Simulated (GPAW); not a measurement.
## GeAs (P-1): G0W0 with GPAW, start to end

Wanted: ground state, empty states, screening and self-energy for GeAs (P-1).

Calculated with GPAW 26.7.0; LDA and many-body steps on it, plane waves.

This is a report of a sequence of runs, with most program output left out.

## 1. The starting structure

The cell holds 12 atoms: 6 Ge and 6 As. Its edges and angles: a = 3.788 Å, b = 8.468 Å, c = 9.823 Å, α = 75.1°, β = 90.0°, γ = 77.1°.

The cell and positions are those that the Materials Project relaxed with its own functionals (PBE, PBE+U or r2SCAN), kept fixed.

## 2. Ground state

This step: GPAW 26.7.0; DFT, LDA, plane waves, PAW.

The ground-state density comes first.

run.py reads:

```python
import json
import numpy as np
from gpaw.mpi import world
from ase import Atoms
from gpaw import GPAW, PW, FermiDirac

atoms = Atoms(['Ge', 'Ge', 'Ge', 'Ge', 'Ge', 'Ge', 'As', 'As', 'As', 'As', 'As', 'As'],
    cell=[[3.7876454951, 0.0000000000, 0.0000000000],
      [1.8879958099, 8.2553302253, 0.0000000000],
      [0.0043951071, 2.5853590647, 9.4767203670]],
    scaled_positions=[[0.2601205800, 0.4796825300, 0.2091010500],
      [0.7398794200, 0.5203174700, 0.7908989500],
      [0.3682246700, 0.2615651100, 0.0808301800],
      [0.6317753300, 0.7384348900, 0.9191698200],
      [0.9318135800, 0.1350156200, 0.4094099100],
      [0.0681864200, 0.8649843800, 0.5905900900],
      [0.6623219300, 0.6757410200, 0.1775184300],
      [0.3376780700, 0.3242589800, 0.8224815700],
      [0.9607678900, 0.0749298800, 0.1743752100],
      [0.0392321100, 0.9250701200, 0.8256247900],
      [0.3463418400, 0.3065708000, 0.4530043400],
      [0.6536581600, 0.6934292000, 0.5469956600]],
    pbc=(True, True, True))
calc = GPAW(mode=PW(450),
    xc='LDA',
    kpts={'size': (6, 4, 4), 'gamma': True},
    occupations=FermiDirac(0.001),
    nbands=-12,
    convergence={'density': 1e-6, 'bands': -3},
    maxiter=100,
    txt='gs.txt')
atoms.calc = calc
res = {'energy': atoms.get_potential_energy()}
kpts = calc.get_ibz_k_points()
res['kpts'] = kpts
res['eigenvalues'] = [calc.get_eigenvalues(kpt=k) for k in range(len(kpts))]
res['n_electrons'] = calc.get_number_of_electrons()
calc.write('gs.gpw')

if world.rank == 0:
    with open('result.json', 'w') as f:
        json.dump(res, f, default=lambda x: x.tolist())
```

Started as:

```bash
> mpirun -n 4 gpaw python run.py
```

Run time: 2 min. Hardware: 4 MPI ranks of Arm Neoverse V1, shared host; peak memory 1.2 GiB; 8 min of CPU time.

This step gave:

| Item | Value |
| --- | --- |
| total energy | -63.4538 eV |
| gap | 0.4377 eV |
| k of the valence top | 0, 0.5, 0.5 |
| k of the conduction bottom | 0, 0.5, 0.5 |
| least direct gap | 0.4377 eV |

The gap is direct, at (0.000, 0.500, 0.500).

## 3. Bands along the symmetry lines

Levels along a band path, at the cheap level, show where the edges lie and whether the meshes to come will hold them.

run.py reads:

```python
import json
import numpy as np
from gpaw.mpi import world
from gpaw import GPAW

path = [[0.000000, 0.000000, 0.000000],
    [0.062500, 0.000000, 0.000000],
    [0.125000, 0.000000, 0.000000],
    [0.187500, 0.000000, 0.000000],
    [0.250000, 0.000000, 0.000000],
    [0.312500, 0.000000, 0.000000],
    [0.375000, 0.000000, 0.000000],
    [0.437500, 0.000000, 0.000000],
    [0.500000, 0.000000, 0.000000],
    [0.000000, 0.000000, 0.500000],
    [0.000000, 0.000000, 0.437500],
    [0.000000, 0.000000, 0.375000],
    [0.000000, 0.000000, 0.312500],
    [0.000000, 0.000000, 0.250000],
    [0.000000, 0.000000, 0.187500],
    [0.000000, 0.000000, 0.125000],
    [0.000000, 0.000000, 0.062500],
    [0.000000, 0.000000, 0.000000],
    [0.000000, -0.062500, 0.000000],
    [0.000000, -0.125000, 0.000000],
    [0.000000, -0.187500, 0.000000],
    [0.000000, -0.250000, 0.000000],
    [0.000000, -0.312500, 0.000000],
    [0.000000, -0.375000, 0.000000],
    [0.000000, -0.437500, 0.000000],
    [0.000000, -0.500000, 0.000000],
    [-0.500000, -0.500000, -0.500000],
    [-0.437500, -0.437500, -0.437500],
    [-0.375000, -0.375000, -0.375000],
    [-0.312500, -0.312500, -0.312500],
    [-0.250000, -0.250000, -0.250000],
    [-0.187500, -0.187500, -0.187500],
    [-0.125000, -0.125000, -0.125000],
    [-0.062500, -0.062500, -0.062500],
    [0.000000, 0.000000, 0.000000],
    [0.000000, -0.062500, -0.062500],
    [0.000000, -0.125000, -0.125000],
    [0.000000, -0.187500, -0.187500],
    [0.000000, -0.250000, -0.250000],
    [0.000000, -0.312500, -0.312500],
    [0.000000, -0.375000, -0.375000],
    [0.000000, -0.437500, -0.437500],
    [0.000000, -0.500000, -0.500000],
    [-0.500000, -0.500000, 0.000000],
    [-0.437500, -0.437500, 0.000000],
    [-0.375000, -0.375000, 0.000000],
    [-0.312500, -0.312500, 0.000000],
    [-0.250000, -0.250000, 0.000000],
    [-0.187500, -0.187500, 0.000000],
    [-0.125000, -0.125000, 0.000000],
    [-0.062500, -0.062500, 0.000000],
    [0.000000, 0.000000, 0.000000],
    [0.062500, 0.000000, -0.062500],
    [0.125000, 0.000000, -0.125000],
    [0.187500, 0.000000, -0.187500],
    [0.250000, 0.000000, -0.250000],
    [0.312500, 0.000000, -0.312500],
    [0.375000, 0.000000, -0.375000],
    [0.437500, 0.000000, -0.437500],
    [0.500000, 0.000000, -0.500000]]
calc = GPAW('gs.gpw').fixed_density(kpts=path,
    symmetry='off',
    nbands=37,
    convergence={'bands': 33},
    txt='bands.txt')
res = {}
kpts = calc.get_ibz_k_points()
res['kpts'] = kpts
res['eigenvalues'] = [calc.get_eigenvalues(kpt=k) for k in range(len(kpts))]
res['n_electrons'] = calc.get_number_of_electrons()

if world.rank == 0:
    with open('result.json', 'w') as f:
        json.dump(res, f, default=lambda x: x.tolist())
```

Started as:

```bash
> mpirun -n 4 gpaw python run.py
```

The job ended after 94 s (4 MPI ranks; peak memory 1.4 GiB; 6.2 min of CPU time).

Numbers from this step:

- gap: 0.4377 eV
- k of the valence top: 0, -0.5, -0.5
- k of the conduction bottom: 0, -0.5, -0.5
- least direct gap: 0.4377 eV

The gap is 0.438 eV, as in the run before at this level.

Electronic bands along the path, in eV, zero at the top of the highest filled band:

```csv
point,band 24,band 25,band 26,band 27,band 28,band 29,band 30,band 31
Γ,-1.27,-1.22,-1.18,-1.03,0.79,1.20,1.78,1.84
halfway,-1.56,-1.47,-1.45,-0.98,1.41,1.66,1.81,2.04
X,-2.11,-2.11,-1.99,-1.70,0.95,1.30,1.61,1.80
jump to Y,-1.12,-1.09,-0.80,-0.72,1.08,1.15,1.24,1.62
halfway,-1.44,-1.17,-0.88,-0.81,0.93,1.26,1.52,1.74
Γ,-1.27,-1.22,-1.18,-1.03,0.79,1.20,1.78,1.84
halfway,-1.19,-1.17,-0.90,-0.43,0.81,1.20,1.30,1.46
Z,-0.90,-0.74,-0.32,-0.29,0.66,1.18,1.20,1.30
jump to R2,-2.08,-1.83,-1.03,-0.95,0.70,0.84,0.98,1.87
halfway,-1.69,-1.56,-1.24,-0.81,1.33,1.51,1.54,1.96
Γ,-1.27,-1.22,-1.18,-1.03,0.79,1.20,1.78,1.84
halfway,-1.13,-1.12,-1.04,-0.70,0.77,1.07,1.30,1.58
T2,-1.04,-0.96,-0.41,0.00,0.44,0.72,1.05,1.07
jump to U2,-2.12,-2.11,-2.00,-1.71,0.95,1.30,1.60,1.79
halfway,-1.56,-1.47,-1.45,-0.97,1.42,1.66,1.81,2.03
Γ,-1.27,-1.22,-1.18,-1.03,0.79,1.20,1.78,1.84
halfway,-1.68,-1.56,-1.24,-0.81,1.33,1.51,1.54,1.96
V2,-2.08,-1.83,-1.03,-0.95,0.71,0.84,0.98,1.88
```

## 4. Empty states on the mesh, 4×2×2 mesh, 682 bands

The sums over transitions need many empty states on a uniform mesh; this step solves for them.

run.py reads:

```python
import json
import numpy as np
from gpaw.mpi import world
from gpaw import GPAW

calc = GPAW('gs.gpw').fixed_density(kpts={'size': (4, 2, 2), 'gamma': True},
    parallel={'domain': 1, 'band': 1},
    txt='nscf.txt')
calc.diagonalize_full_hamiltonian(nbands=682)
calc.write('full.gpw', mode='all')
res = {}
kpts = calc.get_ibz_k_points()
res['kpts'] = kpts
res['eigenvalues'] = [calc.get_eigenvalues(kpt=k) for k in range(len(kpts))]
res['n_electrons'] = calc.get_number_of_electrons()

if world.rank == 0:
    with open('result.json', 'w') as f:
        json.dump(res, f, default=lambda x: x.tolist())
```

Started as:

```bash
> mpirun -n 4 gpaw python run.py
```

Elapsed: 13 min, on 4 MPI ranks; peak memory 15 GiB.

Numbers from this step:

* gap: 0.4377 eV
* k of the valence top: 0, 0.5, 0.5
* k of the conduction bottom: 0, 0.5, 0.5
* least direct gap: 0.4377 eV
* k points computed: 12
* lowest point of the top converged band, above the valence top: 88.6634 eV

On this mesh the gap is 0.438 eV.

## 5. Screening and self-energy, 4×2×2 mesh, 312 bands, screening to 60 eV

Now the one-shot GW correction: screening in the RPA, then the self-energy of the levels asked for.

This step: G0W0 on LDA, plane waves, PAW.

run.py reads:

```python
import json
import numpy as np
from gpaw.mpi import world
from gpaw.response.g0w0 import G0W0

gw = G0W0('full.gpw',
    filename='gw',
    kpts=[0, 3],
    bands=(25, 29),
    ecut=60,
    nbands=312,
    integrate_gamma='WS',
    ppa=True)
gw.calculate()
res = {mode: {k: v for k, v in r.items() if k != 'sigma_eskwn'}
       for mode, r in gw.all_results.items()}

if world.rank == 0:
    with open('result.json', 'w') as f:
        json.dump(res, f, default=lambda x: x.tolist())
```

Started as:

```bash
> mpirun -n 4 gpaw python run.py
```

Elapsed: 4.5 min, on 4 MPI ranks; peak memory 2.6 GiB; 18 min of CPU time.

This step gave:

```
G0W0 gap on the points computed              : 0.9791 eV
least direct G0W0 gap on the computed points : 0.9791 eV
Z at the valence top                         : 0.7795
Z at the conduction bottom                   : 0.7903
starting gap on the mesh                     : 0.4377 eV
k of the valence top                         : 0, 0.5, 0.5
k of the conduction bottom                   : 0, 0.5, 0.5
```

The gap on the mesh goes from 0.44 eV to 0.98 eV, a correction of +0.54 eV.

Limits: finite bands, cutoff and mesh; no spin-orbit coupling; coarse k mesh. v1 is the top filled band, c1 the lowest empty one. The levels before and after the correction (eV, zero at the valence-band top of each column):

```csv
,conduction bottom,valence top
Kohn-Sham,0.44,0.00
G0W0,0.98,0.00
```

```csv
,level,energy (eV)
Kohn-Sham,(0 0.5 0.5) v2,-0.412
Kohn-Sham,(0 0.5 0.5) v1,0.000
Kohn-Sham,(0 0.5 0.5) c1,0.438
Kohn-Sham,(0 0.5 0.5) c2,0.719
G0W0,(0 0.5 0.5) v2,-0.492
G0W0,(0 0.5 0.5) v1,0.000
G0W0,(0 0.5 0.5) c1,0.979
G0W0,(0 0.5 0.5) c2,1.213
```

## 6. Where the time went

Times are wall times on 4 MPI ranks of Arm Neoverse V1, shared host, good to a factor of about two.

```csv
step,time,share,memory (GiB)
ground state,2 min,9 %,1.2
bands along the symmetry lines,94 s,7 %,1.4
empty states on the mesh,13 min,62 %,15
screening and self-energy,4.5 min,21 %,2.6
```

## 7. What came out

| Property | Result |
| --- | --- |
| LDA gap | 0.44 eV, direct |
| G0W0 gap on the mesh | 0.98 eV |
| GW settings | 4×2×2 mesh, 312 bands, screening to 60 eV, Godby-Needs plasmon pole |
| known limits | not at the basis limit; no spin-orbit coupling; coarse k mesh |

G0W0 moves the gap on the mesh from 0.44 eV to 0.98 eV (+0.54 eV), with Z of 0.78 and 0.79 at the edges. Only 2 of the mesh's irreducible points were corrected, so a valley elsewhere could overtake. The dearest step here is «empty states on the mesh». Bands and cutoff are finite, so the gap is not at the basis limit. The miss can reach some tenths of an eV and take either sign; the mesh is an error of its own. These stock PAW sets were not made for GW; the filled d or f shell of As and Ge lies in the frozen core, which bears on start and correction. In the G0W0 run levels were corrected at 2 k points alone, so a gap called «on the mesh» is the least over those, and an edge elsewhere would be missed. The 4×2×2 mesh is coarse for this cell, which bears on the long-range parts of exchange and screening. The many-body steps are scalar-relativistic: spin-orbit coupling is not in them.

[Paths, hosts, dates, memory and timing lines, banners, echoed tables and standing remarks are left out of the program output.]

[Logs are printed without paths, hosts, clocks, repeated set-up lines and the standing remarks that a program may print on its own settings, such as how far it seeks lower states.]

[Runs of the session that timed out or met a known fault of the program may be left out.]

[Hosts, paths, dates, database ids (printed as entryN), source tags and the programs' standing remarks are cut or masked in the printed files.]
